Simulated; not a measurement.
# Charge state −1 of Y_Al in Al2O3 (R-3c)

Aim: the structure, spin and electronic states of Y_Al in Al2O3 (R-3c) with charge −1. The model is a cell of 80 host atoms with 1 Al taken out and 1 Y put in.

Program: an electronic-structure code. Level of theory: plane-wave PAW DFT, PBEsol; relaxation and single points of a defect supercell at fixed charge in a uniform background. Results are calculated unless marked as measured.

## 1. The starting structure

The cell holds 80 atoms: 31 Al, 1 Y and 48 O. Its edges and angles: a = 10.278 Å, b = 10.278 Å, c = 10.278 Å, α = 55.3°, β = 55.3°, γ = 55.3°. It derives from Al2O3 (space group R-3c). Nearest the centre at fractional (0.426, 0.426, 0.426): Y2 at 0.00 Å, O49 at 1.86 Å, O20 at 1.86 Å, O26 at 1.86 Å, O47 at 1.97 Å, O25 at 1.97 Å, O18 at 1.97 Å, Al1 at 2.66 Å. The cell carries charge −1.

The host's dielectric constants go in as inputs: (3.29, 3.29, 3.26) for the electrons alone, (9.66, 9.66, 11.75) with the ions, from a response run on this crystal (DFPT, PBEsol) at that run's own cell.

The cell's shortest repeat is 9.5 Å.

The run is spin-polarised, with the moment locked to 1 μB.

## 2. Relaxing the atoms, PBEsol

Each atom starts 0.05 Å or so off its site in a random direction: a symmetric start keeps its symmetry, and would miss off-centre moves and Jahn–Teller distortions. Forces are taken at one point at (¼, ¼, ¼). The cell holds 1 electron more than the neutral one, with a uniform background that keeps it neutral on the whole. The electron count is odd, so at least one spin is unpaired; this run locks the moment at 1 μB.

Input file qm1_M1.relax/input.yaml:

```yaml
crystal:
  lattice:
    - [4.77330533, 2.75586912, 8.67524507]
    - [-4.77330533, 2.75586912, 8.67524507]
    - [0.0, -5.51173823, 8.67524507]
  atoms:
    - { symbol: Al, position: [0.3239766, 0.3239766, 0.3239766] }
    - { symbol: "Y", position: [0.4260234, 0.4260234, 0.4260234] }
    - { symbol: Al, position: [0.0739766, 0.0739766, 0.0739766] }
    - { symbol: Al, position: [0.1760234, 0.1760234, 0.1760234] }
    - { symbol: O, position: [0.22208415, 0.02791585, 0.375] }
    - { symbol: O, position: [0.47208415, 0.125, 0.27791585] }
    - { symbol: O, position: [0.02791585, 0.375, 0.22208415] }
    - { symbol: O, position: [0.375, 0.22208415, 0.02791585] }
    - { symbol: O, position: [0.125, 0.27791585, 0.47208415] }
    - { symbol: O, position: [0.27791585, 0.47208415, 0.125] }
    - { symbol: Al, position: [0.3239766, 0.3239766, 0.8239766] }
    - { symbol: Al, position: [0.4260234, 0.4260234, 0.9260234] }
    - { symbol: Al, position: [0.0739766, 0.0739766, 0.5739766] }
    - { symbol: Al, position: [0.1760234, 0.1760234, 0.6760234] }
    - { symbol: O, position: [0.22208415, 0.02791585, 0.875] }
    - { symbol: O, position: [0.47208415, 0.125, 0.77791585] }
    - { symbol: O, position: [0.02791585, 0.375, 0.72208415] }
    - { symbol: O, position: [0.375, 0.22208415, 0.52791585] }
    - { symbol: O, position: [0.125, 0.27791585, 0.97208415] }
    - { symbol: O, position: [0.27791585, 0.47208415, 0.625] }
    - { symbol: Al, position: [0.3239766, 0.8239766, 0.3239766] }
    - { symbol: Al, position: [0.4260234, 0.9260234, 0.4260234] }
    - { symbol: Al, position: [0.0739766, 0.5739766, 0.0739766] }
    - { symbol: Al, position: [0.1760234, 0.6760234, 0.1760234] }
    - { symbol: O, position: [0.22208415, 0.52791585, 0.375] }
    - { symbol: O, position: [0.47208415, 0.625, 0.27791585] }
    - { symbol: O, position: [0.02791585, 0.875, 0.22208415] }
    - { symbol: O, position: [0.375, 0.72208415, 0.02791585] }
    - { symbol: O, position: [0.125, 0.77791585, 0.47208415] }
    - { symbol: O, position: [0.27791585, 0.97208415, 0.125] }
    - { symbol: Al, position: [0.3239766, 0.8239766, 0.8239766] }
    - { symbol: Al, position: [0.4260234, 0.9260234, 0.9260234] }
    - { symbol: Al, position: [0.0739766, 0.5739766, 0.5739766] }
    - { symbol: Al, position: [0.1760234, 0.6760234, 0.6760234] }
    - { symbol: O, position: [0.22208415, 0.52791585, 0.875] }
    - { symbol: O, position: [0.47208415, 0.625, 0.77791585] }
    - { symbol: O, position: [0.02791585, 0.875, 0.72208415] }
    - { symbol: O, position: [0.375, 0.72208415, 0.52791585] }
    - { symbol: O, position: [0.125, 0.77791585, 0.97208415] }
    - { symbol: O, position: [0.27791585, 0.97208415, 0.625] }
    - { symbol: Al, position: [0.8239766, 0.3239766, 0.3239766] }
    - { symbol: Al, position: [0.9260234, 0.4260234, 0.4260234] }
    - { symbol: Al, position: [0.5739766, 0.0739766, 0.0739766] }
    - { symbol: Al, position: [0.6760234, 0.1760234, 0.1760234] }
    - { symbol: O, position: [0.72208415, 0.02791585, 0.375] }
    - { symbol: O, position: [0.97208415, 0.125, 0.27791585] }
    - { symbol: O, position: [0.52791585, 0.375, 0.22208415] }
    - { symbol: O, position: [0.875, 0.22208415, 0.02791585] }
    - { symbol: O, position: [0.625, 0.27791585, 0.47208415] }
    - { symbol: O, position: [0.77791585, 0.47208415, 0.125] }
    - { symbol: Al, position: [0.8239766, 0.3239766, 0.8239766] }
    - { symbol: Al, position: [0.9260234, 0.4260234, 0.9260234] }
    - { symbol: Al, position: [0.5739766, 0.0739766, 0.5739766] }
    - { symbol: Al, position: [0.6760234, 0.1760234, 0.6760234] }
    - { symbol: O, position: [0.72208415, 0.02791585, 0.875] }
    - { symbol: O, position: [0.97208415, 0.125, 0.77791585] }
    - { symbol: O, position: [0.52791585, 0.375, 0.72208415] }
    - { symbol: O, position: [0.875, 0.22208415, 0.52791585] }
    - { symbol: O, position: [0.625, 0.27791585, 0.97208415] }
    - { symbol: O, position: [0.77791585, 0.47208415, 0.625] }
    - { symbol: Al, position: [0.8239766, 0.8239766, 0.3239766] }
    - { symbol: Al, position: [0.9260234, 0.9260234, 0.4260234] }
    - { symbol: Al, position: [0.5739766, 0.5739766, 0.0739766] }
    - { symbol: Al, position: [0.6760234, 0.6760234, 0.1760234] }
    - { symbol: O, position: [0.72208415, 0.52791585, 0.375] }
    - { symbol: O, position: [0.97208415, 0.625, 0.27791585] }
    - { symbol: O, position: [0.52791585, 0.875, 0.22208415] }
    - { symbol: O, position: [0.875, 0.72208415, 0.02791585] }
    - { symbol: O, position: [0.625, 0.77791585, 0.47208415] }
    - { symbol: O, position: [0.77791585, 0.97208415, 0.125] }
    - { symbol: Al, position: [0.8239766, 0.8239766, 0.8239766] }
    - { symbol: Al, position: [0.9260234, 0.9260234, 0.9260234] }
    - { symbol: Al, position: [0.5739766, 0.5739766, 0.5739766] }
    - { symbol: Al, position: [0.6760234, 0.6760234, 0.6760234] }
    - { symbol: O, position: [0.72208415, 0.52791585, 0.875] }
    - { symbol: O, position: [0.97208415, 0.625, 0.77791585] }
    - { symbol: O, position: [0.52791585, 0.875, 0.72208415] }
    - { symbol: O, position: [0.875, 0.72208415, 0.52791585] }
    - { symbol: O, position: [0.625, 0.77791585, 0.97208415] }
    - { symbol: O, position: [0.77791585, 0.97208415, 0.625] }
  host:
    repeats: [2, 2, 2]
    atoms:
      - { symbol: Al, position: [0.6479532, 0.6479532, 0.6479532] }
      - { symbol: Al, position: [0.8520468, 0.8520468, 0.8520468] }
      # ... 8 more atoms of the perfect host
total_charge: -1
basis:
  ecutwfc: 420
  xc_grid: 2
hamiltonian:
  xc: pbesol
  pseudopotentials: { kind: paw, paw: { folder: soft_1 }, xc_functional: pbe }
kpoints:
  mp_grid: { grid: [1, 1, 1], shift: [0.25, 0.25, 0.25] }
magnetization:
  spin_polarized: true
  initial_magnetization: 1
  spin_locking: { lock_magnetization: hard }
scf:
  occupations: { method: fixed }
  max_iter: 60
output:
  forces: true
  charged_corrections:
    epsilon: [3.29, 3.29, 3.26]
    static_epsilon: [9.66, 9.66, 11.75]
    defect_position: [0.426023, 0.426023, 0.426023]
relax:
  f_tol: 0.02
  max_steps: 80
  random_displacement: { amplitude: 0.05, seed: 467 }
checkpoint:
  write: "../qm1_M1.relax.run"
  compress: false
  write_wavefunctions: true
  write_every: 100000
```

Run with:

```console
$ dft run input.yaml --threads 4 --pin off --max-ram 7536MiB --backend cpu --events-out ev --progress --plain --runs-dir out
```

Numbers of over 12 decimals in the logs are rounded to 6 here.

The log of the run:

```text
[... repeated set-up lines and file paths are left out, and long positions are rounded to six places ...]
Engine: dft, x86_64-unknown-linux-gnu
Pseudopotentials: kind: paw
Pseudopotential: Al, paw, valence charge 3, recommended cutoff 420 eV (normal), soft_1/Al.paw
Pseudopotential: Y, paw, valence charge 11, recommended cutoff 420 eV (normal), soft_1/Y.paw
Pseudopotential: O, paw, valence charge 6, recommended cutoff 420 eV (normal), soft_1/O.paw
Functional definition: PBEsol
  exchange = pbesol_x
  correlation = pbesol_c
Crystal: 80 atoms, lattice volume = 684.717 Å³
Basis set: ecut = 420 eV, 13355 PW (Γ), exchange–correlation on 144×144×144 points (8 copies of the dense FFT grid, shifted against one another)
Bands: 277, of which v1, the nominal top of the filled ones, is band 197 counted from 1 (196 counted from 0)
Symmetry: 1 space group operations
k-points: 1
Non-local potential: Al, projectors of the file, l = 0: 2, l = 1: 2, l = 2: 1
Non-local potential: Y, projectors of the file, l = 0: 3, l = 1: 2, l = 2: 2, l = 3: 1
Non-local potential: O, projectors of the file, l = 0: 2, l = 1: 2, l = 2: 1
PAW form: soft (Blöchl's): semilocal exchange-correlation on the pseudo side does not see the compensation charge
PAW frozen core: Al, regenerated for the run's functional, and the local potential with it (the file was generated under x = pbe(κ = 0.804, μ = 0.219515), c = pbe(β = 0.066725))
PAW frozen core: Y, regenerated for the run's functional, and the local potential with it (the file was generated under x = pbe(κ = 0.804, μ = 0.219515), c = pbe(β = 0.066725))
PAW frozen core: O, regenerated for the run's functional, and the local potential with it (the file was generated under x = pbe(κ = 0.804, μ = 0.219515), c = pbe(β = 0.066725))
PAW one-centre angular grid: Al, 110 points (default); XC on 64 Gauss nodes
PAW one-centre angular grid: Y, 590 points (default); XC on 64 Gauss nodes
PAW one-centre angular grid: O, 110 points (default); XC on 64 Gauss nodes
Initial density: superposition of atomic densities (chi_scale 0.1, normalization cell, long waves kept (reshape's long-wave potential 0.27 eV rms))
Starting moments: Σ|m| = 1 μB on 80 of 80 sites
Initial wavefunctions: pseudopotential atomic-orbital guess
Functional: x = pbesol(κ = 0.804, μ = 0.123457), c = pbesol(β = 0.046)
SCF iter   1: F=—  HF=-47112.365642 eV  |F-HF|=—  |Δ(HF+E_count)|=         —  Δρ=5.84e-2 (↑5.84e-2 ↓5.67e-2)  dr2=1.15e2  dr2_m=2.49e-1  M=1.000 μB ∫|m|=1.023 μB  β_m=0.30  ethr=3.10e-3  ⟨swp⟩=5.0  Hψ=1696  notcnv=0  defer=156
preconditioner: auto → Resta (q_TF=auto, 2.487 Å⁻¹)  ε∞=3.4  [insulator: Δε(μ)=0.121 eV  Ē_g=18.020 eV  n_scr=174 (ndim 8)  ℏωp=27.8 eV  f_vac=0.000  ε∞_Penn≈3.4]
spin=Collinear: Resta preconditioning applied to the charge; magnetization (m = ρ↑ − ρ↓) channel mixes plain (no charge-response kernel on spin).
SCF iter   2: F=—  HF=-47088.639059 eV  |F-HF|=—  |Δ(HF+E_count)|=    2.37e1  Δρ=3.05e-2 (↑3.05e-2 ↓2.95e-2)  dr2=3.72e1  dr2_m=8.65e-2  M=1.000 μB ∫|m|=1.013 μB  β_m=0.47  ethr=3.10e-3  ⟨swp⟩=3.0  Hψ=979  notcnv=0  defer=155
SCF iter   3: F=—  HF=-47080.113278 eV  |F-HF|=—  |Δ(HF+E_count)|=    8.53e0  Δρ=1.24e-2 (↑1.24e-2 ↓1.11e-2)  dr2=1.93e0  dr2_m=1.05e-1  M=1.000 μB ∫|m|=1.049 μB  β_m=0.54  ethr=3.10e-3  ⟨swp⟩=3.5  Hψ=983  notcnv=0  defer=155
SCF iter   4: F=—  HF=-47079.849397 eV  |F-HF|=—  |Δ(HF+E_count)|=   2.64e-1  Δρ=6.27e-3 (↑6.27e-3 ↓5.73e-3)  dr2=5.19e-1  dr2_m=2.52e-2  M=1.000 μB ∫|m|=1.030 μB  β_m=0.77  ethr=4.90e-4  ⟨swp⟩=2.0  Hψ=581  notcnv=0  defer=157
SCF iter   5: F=—  HF=-47079.823726 eV  |F-HF|=—  |Δ(HF+E_count)|=   2.57e-2  Δρ=1.69e-3 (↑1.61e-3 ↓1.69e-3)  dr2=5.06e-2  dr2_m=1.22e-4  M=1.000 μB ∫|m|=1.022 μB  β_m=0.66  ethr=1.32e-4  ⟨swp⟩=3.0  Hψ=803  notcnv=0  defer=157
SCF iter   6: F=—  HF=-47079.812310 eV  |F-HF|=—  |Δ(HF+E_count)|=   1.14e-2  Δρ=4.08e-4 (↑4.08e-4 ↓3.22e-4)  dr2=2.56e-3  dr2_m=8.95e-5  M=1.000 μB ∫|m|=1.022 μB  β_m=0.83  ethr=1.29e-5  ⟨swp⟩=2.5  Hψ=883  notcnv=0  defer=157
SCF iter   7: F=—  HF=-47079.813589 eV  |F-HF|=—  |Δ(HF+E_count)|=   1.28e-3  Δρ=1.13e-4 (↑1.13e-4 ↓1.10e-4)  dr2=2.31e-4  dr2_m=4.68e-6  M=1.000 μB ∫|m|=1.022 μB  β_m=0.80  ethr=6.51e-7  ⟨swp⟩=2.0  Hψ=876  notcnv=0  defer=157
SCF iter   8: F=—  HF=-47079.813603 eV  |F-HF|=—  |Δ(HF+E_count)|=   1.38e-5  Δρ=5.37e-5 (↑5.37e-5 ↓5.13e-5)  dr2=5.39e-5  dr2_m=7.52e-7  M=1.000 μB ∫|m|=1.022 μB  β_m=0.75  ethr=5.89e-8  ⟨swp⟩=2.0  Hψ=793  notcnv=0  defer=157
SCF iter   9: F=-47079.813600 eV  HF=-47079.813600 eV  |F-HF|=6.45e-7  |Δ(HF+E_count)|=   3.34e-6  Δρ=9.64e-6 (↑9.52e-6 ↓9.64e-6)  dr2=2.89e-6  dr2_m=2.75e-8  M=1.000 μB ∫|m|=1.022 μB  ethr=2.54e-9  ⟨swp⟩=2.0  Hψ=1750  notcnv=0
SCF 1 converged in 9 iterations: F = -47079.813600 eV  dr2 = 2.89e-6
  greatest PAW one-centre occupation: 0.995 electrons in one spin orbital (limit 2), on the Y atom at site 1 (counted from 0), in its partial waves of l = 0
relax step   1: F+E_penalty+E_count = -47079.81360017 eV  Δ(F+E_penalty+E_count) = +0.000e0 eV  max|allowed force component| = 1.026e1 eV/Å  Δτ_max = 0.0000 Å  (9 SCF iters, dr2 threshold 1.00e-5 eV, accepted)
[... the SCF cycles and remarks between the steps are left out from here to the last step ...]
relax step   2: F+E_penalty+E_count = -47084.89837520 eV  Δ(F+E_penalty+E_count) = -5.085e0 eV  max|allowed force component| = 1.963e0 eV/Å  Δτ_max = 0.1969 Å  (6 SCF iters, dr2 threshold 1.00e-4 eV, accepted)
relax step   3: F+E_penalty+E_count = -47086.16634716 eV  Δ(F+E_penalty+E_count) = -1.268e0 eV  max|allowed force component| = 6.261e-1 eV/Å  Δτ_max = 0.2000 Å  (6 SCF iters, dr2 threshold 1.00e-4 eV, accepted)
relax step   4: F+E_penalty+E_count = -47086.31677240 eV  Δ(F+E_penalty+E_count) = -1.504e-1 eV  max|allowed force component| = 1.244e-1 eV/Å  Δτ_max = 0.0747 Å  (5 SCF iters, dr2 threshold 2.45e-5 eV, accepted)
relax step   5: F+E_penalty+E_count = -47086.32154009 eV  Δ(F+E_penalty+E_count) = -4.768e-3 eV  max|allowed force component| = 5.653e-3 eV/Å  Δτ_max = 0.0124 Å  (5 SCF iters, dr2 threshold 9.67e-7 eV, accepted)
iter 1 solved again at ethr=8.19e-11 eV; its pass at ethr=3.10e-3 eV (dr2=3.22e-7 eV) is discarded
SCF iter   1: F=—  HF=-47086.321540 eV  |F-HF|=—  |Δ(HF+E_count)|=         —  Δρ=3.88e-6 (↑3.86e-6 ↓3.88e-6)  dr2=3.22e-7  dr2_m=7.95e-10  M=1.000 μB ∫|m|=1.022 μB  β_m=0.30  ethr=8.19e-11  ⟨swp⟩=1.0  Hψ=1258  notcnv=0  defer=152
SCF iter   2: F=—  HF=-47086.321540 eV  |F-HF|=—  |Δ(HF+E_count)|=   3.38e-8  Δρ=2.13e-6 (↑2.08e-6 ↓2.13e-6)  dr2=1.07e-7  dr2_m=4.43e-10  M=1.000 μB ∫|m|=1.022 μB  β_m=0.45  ethr=8.18e-11  ⟨swp⟩=3.0  Hψ=793  notcnv=0  defer=152
SCF iter   3: F=-47086.321540 eV  HF=-47086.321540 eV  |F-HF|=4.51e-10  |Δ(HF+E_count)|=   5.20e-9  Δρ=9.54e-7 (↑9.12e-7 ↓9.54e-7)  dr2=2.42e-8  dr2_m=1.01e-10  M=1.000 μB ∫|m|=1.022 μB  ethr=2.54e-11  ⟨swp⟩=3.0  Hψ=1098  notcnv=0
SCF 6 converged in 3 iterations: F = -47086.321540 eV  dr2 = 2.42e-8
relax step   6: F+E_penalty+E_count = -47086.32154023 eV  Δ(F+E_penalty+E_count) = -1.366e-7 eV  max|allowed force component| = 5.619e-3 eV/Å  Δτ_max = 0.0000 Å  (3 SCF iters, accepted)
NSCF: frozen V_eff on 1 k-points
the band table was solved once a step of the walk had ended and its energy, with any forces and stress, was formed, with the checks that follow a solve (2859 applications of the Hamiltonian). They found nothing against the state; [...]
SCF converged after 3 iterations
Magnetization: 1.0000 μB (197.0000 up, 196.0000 down)
Absolute magnetization: 1.0219 μB (∫|ρ↑−ρ↓|, with the PAW one-centre terms)
Spin contamination: 0.0002 ħ² per cell (⟨S²⟩ above its minimum at these occupations)
Per-site moments (μB) at R_I (Å): [(0.00322809, 0.773143), (0.00897181, 0.848010), (0.0032447, 0.767631), [... 77 left out ...]
Free energy (F): -47086.321540 eV
Harris-Foulkes:  -47086.321540 eV  (|F-HF|=4.51e-10)
Internal energy: -47086.321540 eV  (E = F + TS)
E sigma→0 (E₀):  -47086.321540 eV
Fermi energy:    14.130547 (↑ 14.130547, ↓ 8.013488) eV
--- Per-component energies (eV) ---
  E_band       = 460.887989
  E_kinetic    = 9433.993312
  E_local      = -16129.220131  (includes V_loc(G=0)·N_el)
  E_nonlocal   = 2854.005113
  E_hartree    = 6093.722567
  E_xc         = -4841.412196
  E_vxc        = -5617.862736  (∫ρ·V_xc dr)
  E_paw        = -24490.906766  (= ΣΔE_a)
  E_vpaw       = -2267.510220  (= ΣTr[D̂ρ^β])
  E_aug_tail   = 0.038037  (compensation charges beyond the density's cutoff)
  E_ewald      = -20008.977381
  E_core_change = 2.435904  (= ΣΔE_core)
  E_smearing   = -0.000000  (= −TS)
  E_closure    = -0.000000  (closes the sum)
  E_deformation_potential = -18.971289  (in the stress; not in F)
  Σ components = -47086.321540   (vs F -47086.321540, Δ=0.00e0)
--- Forces (eV/Å), atoms counted from 1 ---
  atom   1  Al    -0.00241252     0.00075719     0.00213766
  atom   2  Y     -0.00222660     0.00006334     0.00367259
  [... 15 atoms left out ...]
  atom  18  O     -0.00109446     0.00366923     0.00005510
  [... 1 atom left out ...]
  atom  20  O      0.00525964     0.00069651    -0.00458224
  [... 4 atoms left out ...]
  atom  25  O      0.00482032    -0.00186042     0.00082859
  atom  26  O     -0.00254304    -0.00561049    -0.00418712
  [... 20 atoms left out ...]
  atom  47  O     -0.00135982    -0.00278116     0.00019001
  [... 1 atom left out ...]
  atom  49  O     -0.00561953     0.00078043    -0.00477071
  [... 3 atoms left out ...]
  atom  53  Al     0.00486531     0.00320155     0.00266290
  [... 9 atoms left out ...]
  atom  63  Al     0.00259879     0.00141439     0.00150950
  [... 17 atoms left out ...]
  max |Σ_I F_I| component: 1.41e-5 eV/Å
--- Charged-cell corrections in eV (Makov–Payne, q = -1.000 e, ε = [9.660, 9.660, 11.750]) ---
  F (periodic)     = -47086.321540  (uncorrected; the corrections below are reported, never added to it)
  E_corr1          = +0.228800  (monopole, q²α_M/2ε̄L, of the cell on which ε is isotropic)
  F Makov-Payne    = -47086.092741  (F + E_corr1; no measured alignment; for a localised charge, not one spread in a band: unchecked)
  no potential alignment in this run, which stands beside a crystal: run the host's input off dft write-host-input, and read the two finished runs by dft place-levels (neither reads a slab, a wire or a sheet, whose cell leaves a vacuum)
--- Band table (eV) ---
  k-point 0 ↑: bands = ["-30.6963", "-12.2267", "-12.2260", "-11.6744", [... 269 left out ...] "20.7124", "20.7433", "20.8860", "20.9356"]
  k-point 0 ↓: bands = ["-30.6827", "-12.2160", "-12.2153", "-11.6457", [... 269 left out ...] "20.7555", "20.7822", "20.9234", "20.9812"]
--- Relaxed structure (6 steps of the walk, 6 accepted, 0 SCFs on fresh bases) ---
  F+E_penalty+E_count = -47086.32154023 eV   max|allowed force component| = 5.619e-3 eV/Å
  atoms:
    - { symbol: Al, position: [0.325965, 0.326226, 0.324941] }
    - { symbol: Y, position: [0.438626, 0.438825, 0.437531] }
    [... 15 atoms left out ...]
    - { symbol: O, position: [0.379020, 0.210228, 0.528651] }
    [... 1 atom left out ...]
    - { symbol: O, position: [0.245160, 0.471882, 0.659436] }
    [... 4 atoms left out ...]
    - { symbol: O, position: [0.209981, 0.529952, 0.377956] }
    - { symbol: O, position: [0.471660, 0.660736, 0.244079] }
    [... 20 atoms left out ...]
    - { symbol: O, position: [0.529659, 0.379295, 0.208920] }
    [... 1 atom left out ...]
    - { symbol: O, position: [0.660519, 0.245366, 0.470607] }
    [... 3 atoms left out ...]
    - { symbol: Al, position: [0.579111, 0.064897, 0.573202] }
    [... 9 atoms left out ...]
    - { symbol: Al, position: [0.574212, 0.579405, 0.063599] }
    [... 17 atoms left out ...]
```

The job ended after 4.9 min (4 threads of AMD EPYC 7571, shared host; peak memory 2.4 GiB).

Step by step:

```tsv
step	energy less that of the first step (eV)	largest force component (eV/Å)
1	0.0000	10.2577
2	-5.0848	1.9627
3	-6.3527	0.6261
4	-6.5032	0.1244
5	-6.5079	0.0057
6	-6.5079	0.0056
```

The atoms that moved most (Å, from the sites as typed, ahead of the random displacement, the mean shift of all atoms taken out):

```tsv
atom	dx	dy	dz	length
Y2	0.000	0.000	0.327	0.327
O49	0.326	0.010	0.020	0.327
O26	-0.171	0.277	0.020	0.327
O20	-0.154	-0.287	0.020	0.326
O47	-0.011	0.083	-0.055	0.100
O18	0.077	-0.032	-0.055	0.100
O25	-0.066	-0.050	-0.055	0.100
Al41	0.066	0.042	0.030	0.084
```

The largest force component ends at 0.0056 eV/Å, within the tolerance of 0.02 eV/Å. The energy fell by 6.51 eV, counted from the randomly displaced start.

Neighbours of Y2 at the end:

```tsv
atom	distance (Å)
O49	2.056
O26	2.056
O20	2.056
O47	2.292
O18	2.292
O25	2.293
Al1	2.931
Al53	2.947
Al63	2.947
Al33	2.947
```

(Part 1 of 2 ends here.)

[Logs are printed without paths, hosts, clocks, repeated set-up lines and the standing remarks that a program may print on its own settings, such as how far it seeks lower states.]

[Hosts, paths, dates, database ids (printed as entryN), source tags and the programs' standing remarks are cut or masked in the printed files.]

[A defect's name tells the site on which it was built; relaxed atoms can leave that site.]

[For some hosts the program warned that the k-mesh of the response run may be too coarse for force constants and the static dielectric constant; such warnings are not shown here.]
